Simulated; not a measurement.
# Charge state 0 of Cl_i (8-fold void) in SrCl2 (Fm-3m), part 2 of 2

One charge state (0) of a self-interstitial in SrCl2 (Fm-3m), run in a cell of 54 host atoms with 1 Cl put in.

Plane-wave PAW DFT, PBEsol; relaxation and single points of a defect supercell.

So far: The starting structure; Geometry, PBEsol.

**3. Single point on the relaxed structure**

Level of this step: plane-wave PAW DFT, PBEsol; single point of a neutral defect supercell on the structure relaxed with PBEsol.

Defect states can disperse in a cell of this size, so the energy is taken again at a 2×2×2 shifted mesh, on the relaxed structure. This run also reports how far each state near the gap is spread, and the spin density at the nuclei.

The sampling is now a 2×2×2 shifted mesh.

q0_M1.point/input.yaml

```yaml
crystal:
  checkpoint: "../q0_M1.relax.run"
  host: checkpoint
basis:
  ecutwfc: 420
  xc_grid: 2
hamiltonian:
  xc: pbesol
kpoints:
  mp_grid: { grid: [2, 2, 2], shift: [0.5, 0.5, 0.5] }
magnetization:
  spin_polarized: true
  initial_magnetization: 1
  spin_locking: { lock_magnetization: hard }
scf:
  occupations: { method: fermi_dirac, width: 0.01 }
  max_iter: 80
output:
  forces: true
  eigenvalues: true
  charged_corrections:
    epsilon: 3.02
    static_epsilon: 7.8
    defect_position: [0.25, 0.833333, 0.166667]
  eigenstates: { localisation: true }
  populations: true
  efg: {}
checkpoint:
  read: "../q0_M1.relax.run"
  write: "../q0_M1.point.run"
  compress: false
  write_wavefunctions: false
  write_every: 100000
```

Started as:

```sh
> dft run input.yaml --threads 4 --pin off --max-ram 7536MiB --backend cpu --events-out ev --progress --plain --runs-dir out
```

Numbers of over 12 decimals in the logs are rounded to 6 here.

What it wrote:

```text
[...]
crystal.checkpoint: the structure is that of <dir>, a `relax` run, at its step 10: its result, under pbesol at a charge of 0 e; 55 atoms read, 0 with a starting moment; crystal.structure_sha256 for this input is
Sr: output.efg is read without spin–orbit coupling, which moves field gradients at and beside such atoms by some per cent and up to a factor of two; PAW files take it under magnetization.noncollinear and magnetization.spin_orbit
[...]
Crystal: 55 atoms, lattice volume = 1483.219 Å³
Basis set: ecut = 420 eV, 29085 PW (Γ), exchange–correlation on 144×200×200 points (8 copies of the dense FFT grid, shifted against one another)
Bands: 275, of which v1, the nominal top of the filled ones, is band 220 counted from 1 (219 counted from 0)
Symmetry: 1 space group operations
[...]
k-points: 4 of 8 (time reversal used)
[...]
Stability of the state it starts from, as read at its close in the collinear treatment: not read negative (Ritz values of 1 − χ₀K, real part plus size of imaginary part, from 0.97 to 1.1, by its mixing steps under no symmetry); [...]
Starting moments: Σ|m| = 1 μB on 55 of 55 sites; this step starts from the density that it was given
[...]
iter 1 solved again at ethr=1.12e-7 eV; its pass at ethr=3.10e-3 eV (dr2=4.93e-4 eV) is discarded
[...]
SCF iter   6: F=-102244.035981 eV  HF=-102244.035981 eV  |F-HF|=3.46e-9  |Δ(HF+E_count)|=   1.57e-8  Δρ=2.16e-7 (↑1.68e-7 ↓2.16e-7)  dr2=3.01e-9  dr2_m=1.80e-10  M=1.000 μB ∫|m|=1.066 μB  ethr=3.50e-12  ⟨swp⟩=3.1  Hψ=5085  notcnv=0
SCF 1 converged in 6 iterations: F = -102244.035981 eV  dr2 = 3.01e-9
[...]
SCF converged after 6 iterations
[...]
Magnetization: 1.0000 μB (220.0000 up, 219.0000 down)
Absolute magnetization: 1.0653 μB (∫|ρ↑−ρ↓|, with the PAW one-centre terms)
[...]
Per-site moments (μB) at R_I (Å): [(-0.000226974, 1.222572), (2.546175549407383e-5, 1.214979), (0.179787, 1.181072), [... 52 left out ...]
Free energy (F): -102244.035981 eV
[...]
Internal energy: -102244.035981 eV  (E = F + TS)
E sigma→0 (E₀):  -102244.035981 eV
Fermi energy:    3.790720 (↑ 6.201318, ↓ 3.790717) eV
[...]
--- Forces (eV/Å), atoms counted from 1 ---
  atom   1  Sr     0.00690623     0.00321829    -0.00202245
  atom   2  Cl     0.00465940     0.00224420     0.00037797
  atom   3  Cl     0.00008640     0.00057992    -0.00093764
  [... 7 atoms left out ...]
  atom  11  Cl     0.00389128    -0.00910127     0.00885436
  [... 8 atoms left out ...]
  atom  20  Cl     0.00144189     0.00280182     0.00202345
  atom  21  Cl     0.00017572     0.00261147    -0.00062518
  [... 2 atoms left out ...]
  atom  24  Cl    -0.00691123    -0.00708208    -0.00012708
  [... 1 atom left out ...]
  atom  26  Cl     0.01172324     0.00813601    -0.00396752
  [... 19 atoms left out ...]
  atom  46  Sr    -0.00761038     0.00118821    -0.00111137
  atom  47  Cl     0.00018930    -0.00312244     0.00042577
  atom  48  Cl    -0.00410058     0.00149200    -0.00464142
  [... 6 atoms left out ...]
  atom  55  Cl    -0.00545994     0.00253854    -0.00008883
  max |Σ_I F_I| component: 8.04e-7 eV/Å
--- PAW observables at the nuclei: V_zz in 10²¹ V/m², potentials from the cell's mean, atoms counted from 1 ---
  [... 4 lines on atoms farther from the defect left out ...]
  atom   3  Cl V_zz =    +9.252351   η = 0.0071   by run symmetry: allowed
            electrostatic potential = -1774.518080 V   contact ρ = 24018.381345 e/Å³   contact ρ_s (e/Å³): all electrons +0.349688, valence +0.425659
  [... 14 lines on atoms farther from the defect left out ...]
  atom  11  Cl V_zz =    +9.725212   η = 0.0058   by run symmetry: allowed
[...]
atom  20  Cl V_zz =    -1.281825   η = 0.4657   by run symmetry: allowed
[...]
atom  21  Cl V_zz =    -1.293981   η = 0.4456   by run symmetry: allowed
[...]
atom  24  Cl V_zz =    -1.199297   η = 0.5400   by run symmetry: allowed
[...]
atom  26  Cl V_zz =    -1.189290   η = 0.5479   by run symmetry: allowed
[...]
atom  46  Sr V_zz =    +0.264929   η = 0.9108   by run symmetry: allowed
[...]
atom  47  Cl V_zz =    -1.194095   η = 0.5205   by run symmetry: allowed
[...]
atom  48  Cl V_zz =    -1.226667   η = 0.4906   by run symmetry: allowed
[...]
atom  55  Cl V_zz =   +28.508894   η = 0.0128   by run symmetry: allowed
[...]
--- Band table (eV; the first three rows and the last of 8) ---
[...]
[... further k-points left out ...]
--- Löwdin populations: 55 sites ---
  site symbol       q [e]    m [muB]
     0     Sr      8.3635    -0.0006
     1     Cl      7.7142     0.0000
     2     Cl      7.5680     0.1936
  [... 7 atoms left out ...]
    10     Cl      7.5606     0.2030
  [... 8 atoms left out ...]
    19     Cl      7.7061     0.0044
    20     Cl      7.7063     0.0042
  [... 2 atoms left out ...]
    23     Cl      7.7072     0.0044
  [... 1 atom left out ...]
    25     Cl      7.7071     0.0045
  [... 19 atoms left out ...]
    45     Sr      8.3636    -0.0007
    46     Cl      7.7067     0.0050
    47     Cl      7.7070     0.0046
  [... 6 atoms left out ...]
    54     Cl      7.3304     0.5131
  spilling = 0.008678 (of n_electrons = 439.000000)
```

Elapsed: 4.3 min, on 4 threads of Arm Neoverse V1, shared host; peak memory 5.1 GiB; 17 min of CPU time.

Under PBEsol at a 2×2×2 shifted mesh the largest force component on this structure is 0.02 eV/Å.

From eigenstates.tsv, first k-point; energies on the run's zero. The participation number counts the atoms that a state is spread over, of 55; bands count from 0.

```csv
spin,band,energy (eV),occupation,participation,largest share on,share
down,213,3.218,1.00,30.9,Cl45,0.07
down,214,3.251,1.00,24.8,Cl41,0.06
down,215,3.341,1.00,36.6,Cl24,0.04
down,216,3.350,1.00,35.4,Cl38,0.04
down,217,3.497,1.00,5.1,Cl55,0.39
down,218,3.522,1.00,5.1,Cl55,0.39
down,219,4.059,0.00,3.3,Cl55,0.47
down,220,8.984,0.00,52.7,Sr46,0.02
down,221,9.164,0.00,45.1,Sr10,0.04
down,222,9.238,0.00,41.1,Sr4,0.04
down,223,9.247,0.00,46.9,Sr49,0.04
up,214,3.244,1.00,24.7,Cl41,0.06
up,215,3.325,1.00,32.3,Cl55,0.08
up,216,3.338,1.00,36.0,Cl53,0.04
up,217,3.403,1.00,7.8,Cl55,0.28
up,218,3.424,1.00,8.0,Cl55,0.30
up,219,3.454,1.00,5.8,Cl55,0.33
up,220,8.980,0.00,52.7,Sr46,0.02
up,221,9.161,0.00,45.1,Sr10,0.04
up,222,9.233,0.00,40.9,Sr4,0.04
up,223,9.245,0.00,47.2,Sr49,0.04
up,224,9.279,0.00,41.3,Sr16,0.06
```

Under PBEsol at the first k-point of a 2×2×2 shifted mesh, the highest filled state is spin down, spread over 5 of 55 atoms, and the lowest empty one, 0.54 eV above it, is spin down, spread over 3 of 55 atoms.

Löwdin populations of the atoms near the centre, and their excess over far atoms of the same element, which can also hold differences between inequivalent host sites (the log counts sites from 0):

```csv
atom,distance from the centre (Å),electrons,excess
Cl55,0.01,7.330,-0.384
Cl3,2.85,7.568,-0.146
Cl11,2.86,7.561,-0.154
Cl21,3.16,7.706,-0.008
Cl48,3.16,7.707,-0.007
Cl47,3.16,7.707,-0.007
Cl20,3.16,7.706,-0.008
Cl26,3.16,7.707,-0.007
```

The largest moments in the atoms' spheres: Cl55 0.46, Cl11 0.19, Cl3 0.18, Cl42 0.01, Cl15 0.01, Cl35 0.01 μB.

Contact couplings A = (2/3) μ0 ge μB gN μN ρs / (2S h), for each element's most abundant magnetic isotope:

```csv
atom,isotope,distance from the centre (Å),contact spin density (e/Å³),A (MHz)
Cl11,35Cl,2.86,0.364,23.7
Cl3,35Cl,2.85,0.350,22.7
Cl55,35Cl,0.01,0.196,12.7
Cl42,35Cl,5.66,0.0171,1.1
Sr10,87Sr,6.02,0.0376,-1.1
Cl35,35Cl,5.66,0.0163,1.1
Sr40,87Sr,6.03,0.0365,-1.1
Cl15,35Cl,5.65,0.0161,1.0
Cl8,35Cl,5.65,0.0153,1.0
Cl39,35Cl,5.65,0.0148,1.0
```

From the caveats of place-levels on the PBEsol run of this state at a 2×2×2 shifted mesh, each cut to its opening words:

- charge 0 (1 μB): its alignment with the host at atomic sites is doubtful: the mean over the far sites moves by +0.0548 eV from their farther parts to their nearer, more than [...]

**4. What came out**

```yaml
charge: 0
total_moment: 1.00 μB, locked in the input
energy_gained_in_the_first_finished_relaxation_of_this_state_as_set_up: 0.56 eV, from the start as set up
largest_displacement_from_the_places_given_at_the_start: 0.18 Å
neighbours_of_cl55: Cl 2.85, Cl 2.86, Cl 3.16, Cl 3.16, Cl 3.16, Cl 3.16, Cl 3.17, Cl 3.17 Å
highest_filled_state_at_the_first_k_point: spin down, spread over 5 of 55 atoms
lowest_empty_state_at_the_first_k_point: 0.54 eV above it, spin down, spread over 3 of 55 atoms
largest_moment_in_an_atom_s_sphere: 0.46 μB on Cl55
largest_contact_hyperfine_coupling: 24 MHz (35Cl, Cl11)
```

At charge 0 the cell relaxes by 0.56 eV from its start (a figure that depends in part on that start) in its first finished relaxation; after the last one (PBEsol) atoms stand up to 0.18 Å from the places given at the start; at the first k-point the highest filled state is spread over 5 of 55 atoms and the lowest empty one lies 0.54 eV above it. place-levels (PBEsol) holds charge 0 at 1 μB, and puts (+1/0) at 0.61 eV (no change of the lowest state) and (0/−1) at 0.56 eV (no change of the lowest state) above the valence top, with a gap of 5.25 eV. The energy fell by 0.563 eV from the randomly displaced start; against the sites as typed, Cl24 ends farthest off, by 0.18 Å, once the mean shift is taken out. Limits: PBEsol makes the gap too small and tends to spread out bound carriers.

[Logs are printed without paths, hosts, clocks, repeated set-up lines and the standing remarks that a program may print on its own settings, such as how far it seeks lower states.]

[Hosts, paths, dates, database ids (printed as entryN), source tags and the programs' standing remarks are cut or masked in the printed files.]

[A defect's name tells the site on which it was built; relaxed atoms can leave that site.]

[For some hosts the program warned that the k-mesh of the response run may be too coarse for force constants and the static dielectric constant; such warnings are not shown here.]
